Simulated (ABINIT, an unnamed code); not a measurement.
Two runs on CsCaF3 (Pm-3m).

```xyz
5
Lattice="4.5205 0.0000 0.0000 0.0000 4.5205 0.0000 0.0000 0.0000 4.5205" Properties=species:S:1:pos:R:3 pbc="T T T"
Cs    0.0000    0.0000    0.0000
Ca    2.2603    2.2603    2.2603
F     0.0000    2.2603    2.2603
F     2.2603    0.0000    2.2603
F     2.2603    2.2603    0.0000
```

The cell and positions are those that the Materials Project relaxed with its own functionals (PBE, PBE+U or r2SCAN), kept fixed. Spin-orbit coupling is left out unless a run names it.

The first (ABINIT, G0W0 on LDA, norm-conserving files, 2×2×2 mesh, 81 bands, screening to 114.3 eV, Godby-Needs plasmon pole) moved the gap on the mesh from 6.84 eV to 10.38 eV.

Q: What gap does the second give (unnamed code, G0W0 on LDA, PAW, 2×2×2 mesh, 81 bands, screening to 114.29 eV, contour deformation)?

10.23 eV, that is −0.14 eV from the first. The starting gaps already differ by −0.02 eV, and the corrections by −0.12 eV.

In the G0W0 run levels were corrected at 2 k points alone, so a gap called «on the mesh» is the least over those, and an edge elsewhere would be missed.

The 2×2×2 mesh is coarse for this cell (its supercell is 9 Å along the shortest edge). The RPA ε∞ on it, from the LDA start, is 2.39; such meshes misread the long-range screening, most where the gap is narrow.

Measured cost of this study's runs, whether or not they are used above (LDA, CsCaF3, 5 atoms), on shared hosts:

| program | run | k-mesh | cutoff | bands | empty bands | screening cutoff | frequencies | hardware | wall time |
| --- | --- | --- | --- | --- | --- | --- | --- | --- | --- |
| unnamed code | G0W0 | 2×2×2 | 420 eV | – | 61 | 114.3 eV | contour deformation | 4 threads of Arm Neoverse V1 | 1.8 s |

Each time is that of one step. Some steps read the files of earlier runs, which need not all be listed here.

[Paths, hosts, dates, memory and timing lines, banners, echoed tables and standing remarks are left out of the program output.]

[Logs are printed without paths, hosts, clocks, repeated set-up lines and the standing remarks that a program may print on its own settings, such as how far it seeks lower states.]

[Runs of the session that timed out or met a known fault of the program may be left out.]

[Hosts, paths, dates, database ids (printed as entryN), source tags and the programs' standing remarks are cut or masked in the printed files.]

[G0W0 gaps are taken among the corrected bands and points alone; a level outside them can change the order at an edge.]

[Where the unnamed code stands beside ABINIT at settings called matched, ABINIT's density can come from a denser mesh and the files from another edition; pairs whose starting gaps differed by over 0.03 eV were left out, so agreement reads better than it is.]
